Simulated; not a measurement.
## Meshes and cutoff for the phonons of AlN (P6_3mc)

Wanted: convergence of the phonons of AlN (P6_3mc) against cost.

Method: DFT LDA, scalar-relativistic, plane waves, PAW; PAW set soft_1.

Report form: the programs' logs are mostly left out.

The database entry behind the starting cell differs from later determinations by our own check (inner coordinate u about 0.002 short), so it need not match the best structure at ambient conditions.

### 1. Set-up

Symmetry: P6_3mc, No. 186, hexagonal system. The conventional cell has a = 3.089 Å, b = 3.089 Å, c = 4.943 Å, α = 90.00°, β = 90.00°, γ = 120.00°. Al has 4 N at 1.88 to 1.89 Å nearest. Nearest to N lie 4 Al at 1.88 to 1.89 Å. Farther neighbours and most contacts between anions are not listed.

### 2. Tight relaxation

The k mesh is raised to 12×12×6 since a zone-centre run on the first mesh warned that it was too coarse for the force constants, and the cell is relaxed again on it.

The input, input.yaml:

```yaml
crystal:
  lattice:
    - [3.0886284848, 0.0, 0.0]
    - [-1.5443142424, 2.6748307307, 0.0]
    - [0.0, 0.0, 4.9431174619]
  atoms:
    - { symbol: Al, position: [0.3333333333, 0.6666666667, -0.0009910975] }
    - { symbol: Al, position: [0.6666666667, 0.3333333333, 0.4990089025] }
    - { symbol: "N", position: [0.3333333333, 0.6666666667, 0.3809910975] }
    - { symbol: "N", position: [0.6666666667, 0.3333333333, 0.8809910975] }
kpoints:
  mp_grid: { grid: [12, 12, 6] }
hamiltonian:
  xc: lda
  pseudopotentials: { kind: paw, paw: { folder: soft_1 }, xc_functional: pbe }
scf:
  occupations: { method: fixed }
output:
  forces: true
  stress: true
  eigenvalues: true
relax:
  adjacent_minimum: "off"
  f_tol: 0.001
  max_steps: 60
  cell: { stress_tol: 0.01 }
```

The run is started by

```console
dft run input.yaml --threads 4 --pin off --max-ram 16384MiB --backend cpu --events-out ev --progress --plain --runs-dir out
```

Wall time 2.6 s (4 threads of Arm Neoverse V1, shared host); peak memory 0.35 GiB.

Little changed from the start: no atom moved by 0.005 Å and no cell edge by 0.1 %.

This step gave:

* pressure: -6.62e-4 GPa
* gap on the k-mesh: 4.416 eV
* volume per atom: 10.21 Å³
* direct gap on mesh: 4.416 eV

The largest force component left is 0.028 meV/Å and the pressure is -0.001 GPa, within the tolerances set. The cell now holds 10.21 Å³/atom.

### 3. Response at finite wavevector

Stability and thermal properties need the whole zone. Linear response on a 3×3×2 q mesh gives force constants as far as a supercell of that size would, and the tensors from the zone-centre run are typed in so that the long-range dipole term is interpolated apart.

input.yaml, the sections that differ from step 2:

```yaml
output:
  eigenvalues: true
phonons:
  method: dfpt
  qmesh: [3, 3, 2]
  temperatures: { t_max: 1000, t_step: 50 }
  qpath:
    path:
      - [[0.0, 0.0, 0.0], [0.5, 0.0, 0.0], [0.33333333, 0.33333333, 0.0], [0.0, 0.0, 0.0], [0.0, 0.0, 0.5], [0.5, 0.0, 0.5], [0.33333333, 0.33333333, 0.5], [0.0, 0.0, 0.5]]
      - [[0.5, 0.0, 0.5], [0.5, 0.0, 0.0]]
      - [[0.33333333, 0.33333333, 0.5], [0.33333333, 0.33333333, 0.0]]
    npoints: 10
  non_analytic_term:
    high_frequency_dielectric_tensor: [[4.3986, 0.0, 0.0], [0.0, 4.3986, 0.0], [0.0, 0.0, 4.6213]]
    born_effective_charges:
      - { species: Al, tensor: [[2.5247, 0.0, 0.0], [0.0, 2.5247, 0.0], [0.0, 0.0, 2.6858]] }
      - { species: Al, tensor: [[2.5247, 0.0, 0.0], [0.0, 2.5247, 0.0], [0.0, 0.0, 2.6858]] }
      - { species: "N", tensor: [[-2.5247, 0.0, 0.0], [0.0, -2.5247, 0.0], [0.0, 0.0, -2.6858]] }
      - { species: "N", tensor: [[-2.5247, 0.0, 0.0], [0.0, -2.5247, 0.0], [0.0, 0.0, -2.6858]] }
    source: "zone-centre run at this cell"
# crystal, kpoints, hamiltonian, scf: as in step 2
# relax: removed
```

Elapsed: 2.3 min, on 4 threads; peak memory 0.8 GiB; 9 min of CPU time.

This step gave:

```yaml
sum_rule_residual_before_enforcement: 6.82e-6 eV/Å²
lowest_frequency_on_the_path: 0 cm⁻¹
point_group: 6mm
highest_frequency_on_the_path_or_at_a_solved_wavevector: 916.3 cm⁻¹
highest_optical_mode_at_the_zone_centre_no_lo_to_term: 729.8 cm⁻¹
lowest_optical_zone_centre_mode: 239.5 cm⁻¹
lowest_mode_on_the_q_mesh_acoustic_modes_at_gamma_apart: 174.9 cm⁻¹
```

Frequencies (cm⁻¹) solved at each irreducible wavevector; negative means imaginary. Frequencies by wavevector, by row:

```tsv
q in reciprocal lattice units	star	mode 1	mode 2	mode 3	mode 4	mode 10	mode 11	mode 12
0 0 0	1	0	0	0	239.5	678.9	678.9	729.8
0 0 -0.5	1	174.9	174.9	174.9	174.9	672.2	833.4	833.4
0 0.3333 0	6	198.1	238.6	322.9	401.6	681.8	728.5	829.5
0 0.3333 -0.5	6	273.4	273.4	275.2	275.2	674.5	788	788
0.3333 0.3333 0	2	357.8	357.8	364.9	456.5	704	711.3	740.8
0.3333 0.3333 -0.5	2	246.9	246.9	419.3	419.3	702.6	727.5	727.5
```

Interpolated from a 3×3×2 q mesh, with the LO-TO term (at Γ the limit along the path; where Γ stands inside the path, tables give the limit on arrival). The phonon branches at the labelled points (cm⁻¹):

```tsv
point	branch 1	branch 2	branch 3	branch 4	branch 9	branch 10	branch 11	branch 12
Γ	0	0	0	240	668	679	730	916
halfway	163	183	291	315	681	682	726	865
M	225	305	359	403	682	684	745	757
halfway	290	321	386	409	683	695	733	749
K	358	358	365	456	704	704	711	741
halfway	209	214	327	337	682	683	725	846
Γ	0	0	0	240	668	679	730	916
halfway	96	96	183	224	677	677	772	876
A	175	175	175	175	672	672	833	833
halfway	247	247	270	270	674	674	810	810
L	275	275	300	300	680	680	741	741
halfway	256	256	362	362	697	697	734	734
H	247	247	419	419	703	703	727	727
halfway	261	261	288	288	680	680	799	799
A	175	175	175	175	672	672	833	833
jump to L	275	275	300	300	680	680	741	741
halfway	250	280	340	343	682	684	742	751
M	225	305	359	403	682	684	745	757
jump to H	247	247	419	419	703	703	727	727
halfway	295	295	383	447	704	704	716	737
K	358	358	365	456	704	704	711	741
```

Symmetry leaves 6 wavevectors to solve. The lowest mode among them, the acoustic zeros apart, lies at q = (0, 0, -0.5) and is real, 175 cm⁻¹.

### 4. Another q mesh, q mesh 2×2×1

The q mesh is changed to 2×2×1, to see how far the force constants must reach.

Edit input.yaml of step 3 so:

```diff
@@ -21,3 +21,3 @@
   method: dfpt
-  qmesh: [3, 3, 2]
+  qmesh: [2, 2, 1]
   temperatures: { t_max: 1000, t_step: 50 }
```

Elapsed: 30 s, on 4 threads; peak memory 0.6 GiB.

This step gave:

* lowest mode on the q mesh (acoustic modes at Γ apart): 224.3 cm⁻¹
* highest frequency at a solved wavevector (no LO-TO term at Γ): 755.0 cm⁻¹

Frequencies (cm⁻¹) solved at each irreducible wavevector; negative means imaginary. Frequencies by wavevector, by row:

```tsv
q in reciprocal lattice units	star	mode 1	mode 2	mode 3	mode 4	mode 10	mode 11	mode 12
0 0 0	1	0	0	0	239.5	678.9	678.9	729.8
0 -0.5 0	3	224.3	306.1	342.5	406	682.9	736.2	755
```

### 5. Another k mesh, k-mesh 4×4×2, q mesh 2×2×2

The k mesh is changed to 4×4×2 on a small fixed q mesh, to find the coarsest that serves.

input.yaml, the sections that differ from step 4:

```yaml
kpoints:
  mp_grid: { grid: [4, 4, 2] }
phonons:
  method: dfpt
  dielectric: true
  rigid_motions: translations
  qmesh: [2, 2, 2]
  temperatures: { t_max: 1000, t_step: 50 }
  qpath:
    path:
      - [[0.0, 0.0, 0.0], [0.5, 0.0, 0.0], [0.33333333, 0.33333333, 0.0], [0.0, 0.0, 0.0], [0.0, 0.0, 0.5], [0.5, 0.0, 0.5], [0.33333333, 0.33333333, 0.5], [0.0, 0.0, 0.5]]
      - [[0.5, 0.0, 0.5], [0.5, 0.0, 0.0]]
      - [[0.33333333, 0.33333333, 0.5], [0.33333333, 0.33333333, 0.0]]
    npoints: 10
# crystal, hamiltonian, scf, output: as in step 4
```

Run time: 10 s. Hardware: 4 threads; peak memory 0.37 GiB.

The run finished; it serves as a test, and its numbers are not taken as the result.

### 6. Another k mesh, k-mesh 6×6×4, q mesh 2×2×2

The k mesh is changed to 6×6×4 on a small fixed q mesh, to find the coarsest that serves.

Edit input.yaml of step 5 so:

```diff
@@ -11,3 +11,3 @@
 kpoints:
-  mp_grid: { grid: [4, 4, 2] }
+  mp_grid: { grid: [6, 6, 4] }
 hamiltonian:
```

It took 22 s on 4 threads; peak memory 0.44 GiB.

The run finished; it serves as a test, and its numbers are not taken as the result.

### 7. Another k mesh, k-mesh 8×8×4, q mesh 2×2×2

The k mesh is changed to 8×8×4 on a small fixed q mesh, to find the coarsest that serves.

Edit input.yaml of step 6 so:

```diff
@@ -11,3 +11,3 @@
 kpoints:
-  mp_grid: { grid: [6, 6, 4] }
+  mp_grid: { grid: [8, 8, 4] }
 hamiltonian:
```

Elapsed: 29 s, on 4 threads; peak memory 0.47 GiB; 97 s of CPU time.

A gap read on the k-mesh alone can miss the band edges.

Frequencies (cm⁻¹) solved at each irreducible wavevector; negative means imaginary. Frequencies by wavevector, by row:

```tsv
q in reciprocal lattice units	star	mode 1	mode 2	mode 3	mode 4	mode 10	mode 11	mode 12
0 0 0	1	0	0	0	239.6	678.9	678.9	729.8
0 0 -0.5	1	174.9	174.9	174.9	174.9	672.2	833.4	833.4
0 -0.5 0	3	224.3	306.1	342.5	406	682.9	736.2	755.1
0 -0.5 -0.5	3	268.6	268.6	297.1	297.1	678.1	733.7	733.7
```

The highest optical mode at the zone centre (no LO-TO term) is 729.8 cm⁻¹, -0.0 cm⁻¹ against the base run.

The log warns of the k mesh: “the force constants stand on the 8×8×4 k-mesh, whose period is 12.82 times the interband length at k = (0.0000, 0.0000, 0.0000), direct gap 4.416 eV, under 14: take them and everything formed from them as unconverged”.

### 8. Another k mesh, q mesh 2×2×2

The k mesh is changed to 12×12×6 on a small fixed q mesh, to find the coarsest that serves.

Edit input.yaml of step 7 so:

```diff
@@ -11,3 +11,3 @@
 kpoints:
-  mp_grid: { grid: [8, 8, 4] }
+  mp_grid: { grid: [12, 12, 6] }
 hamiltonian:
```

It took 73 s on 4 threads; peak memory 0.76 GiB; 4.4 min of CPU time.

The highest optical mode at the zone centre (no LO-TO term) is 729.8 cm⁻¹, +0.0 cm⁻¹ against the base run.

### 9. Another cutoff, cutoff 170 eV, q mesh 2×2×2

The cutoff is set to 170 eV on a small fixed q mesh.

Edit input.yaml of step 8 so:

```diff
@@ -21,4 +21,2 @@
   method: dfpt
-  dielectric: true
-  rigid_motions: translations
   qmesh: [2, 2, 2]
@@ -31 +29,3 @@
     npoints: 10
+basis:
+  ecutwfc: 170
```

It took 20 s on 4 threads; peak memory 0.42 GiB; 72 s of CPU time.

The run finished; it serves as a test, and its numbers are not taken as the result.

### 10. Another cutoff, cutoff 230 eV, q mesh 2×2×2

The cutoff is set to 230 eV on a small fixed q mesh.

Edit input.yaml of step 9 so:

```diff
@@ -30,2 +30,2 @@
 basis:
-  ecutwfc: 170
+  ecutwfc: 230
```

Run time: 25 s. Hardware: 4 threads; peak memory 0.49 GiB.

The run finished; it serves as a test, and its numbers are not taken as the result.

### 11. Another cutoff, cutoff 290 eV, q mesh 2×2×2

The cutoff is set to 290 eV on a small fixed q mesh.

Edit input.yaml of step 10 so:

```diff
@@ -30,2 +30,2 @@
 basis:
-  ecutwfc: 230
+  ecutwfc: 290
```

It took 33 s on 4 threads; peak memory 0.55 GiB; 2.1 min of CPU time.

The run finished; it serves as a test, and its numbers are not taken as the result.

### 12. Another cutoff, cutoff 360 eV, q mesh 2×2×2

The cutoff is set to 360 eV on a small fixed q mesh.

Edit input.yaml of step 11 so:

```diff
@@ -30,2 +30,2 @@
 basis:
-  ecutwfc: 290
+  ecutwfc: 360
```

Wall time 42 s (4 threads); peak memory 0.63 GiB.

The highest optical mode at the zone centre (no LO-TO term) is 731.7 cm⁻¹, +1.8 cm⁻¹ against the base run.

### 13. Another cutoff, cutoff 550 eV, q mesh 2×2×2

The cutoff is set to 550 eV on a small fixed q mesh.

Edit input.yaml of step 12 so:

```diff
@@ -30,2 +30,2 @@
 basis:
-  ecutwfc: 360
+  ecutwfc: 550
```

Elapsed: 74 s, on 4 threads; peak memory 0.9 GiB.

The highest optical mode at the zone centre (no LO-TO term) is 730.1 cm⁻¹, +0.3 cm⁻¹ against the base run.

### 14. Outcome

```json
{
 "highest optical mode at the zone centre (no LO-TO term), k-mesh 4×4×2": "729 cm⁻¹",
 "highest optical mode at the zone centre (no LO-TO term), k-mesh 6×6×4": "730 cm⁻¹",
 "highest optical mode at the zone centre (no LO-TO term), k-mesh 8×8×4": "730 cm⁻¹",
 "highest optical mode at the zone centre (no LO-TO term), k-mesh 12×12×6": "730 cm⁻¹",
 "highest optical mode at the zone centre (no LO-TO term), cutoff 170 eV": "653 cm⁻¹",
 "highest optical mode at the zone centre (no LO-TO term), cutoff 230 eV": "742 cm⁻¹",
 "highest optical mode at the zone centre (no LO-TO term), cutoff 290 eV": "734 cm⁻¹",
 "highest optical mode at the zone centre (no LO-TO term), cutoff 360 eV": "732 cm⁻¹",
 "highest optical mode at the zone centre (no LO-TO term), cutoff 550 eV": "730 cm⁻¹"
}
```

What this shows: Over the whole k mesh series, coarse runs included, the lowest mode on the q mesh (acoustic modes at Γ apart) runs from 174.9 to 175.0 cm⁻¹; from 4×4×2 on all solved modes stay within 3.5 cm⁻¹ of the finest run (12×12×6), against a tolerance of 8.3. Over the whole cutoff series, coarse runs included, the lowest mode on the q mesh (acoustic modes at Γ apart) runs from 165.8 to 175.1 cm⁻¹; from 360 eV on all solved modes stay within 1.5 cm⁻¹ of the finest run (550 eV), against a tolerance of 8.3. All runs share the cell relaxed at the base settings, which is not exactly at rest under another k mesh or cutoff. The program warns that the interpolation holds no quadrupole term, so branches close to Γ can be off in this crystal. The PAW files were made for PBE and serve the other functionals too. These are harmonic frequencies at zero temperature: anharmonic shifts, linewidths and thermal expansion are left out.

[Logs are printed without paths, hosts, clocks, repeated set-up lines and the standing remarks that a program may print on its own settings, such as how far it seeks lower states.]

[Hosts, paths, dates, database ids (printed as entryN), source tags and the programs' standing remarks are cut or masked in the printed files.]
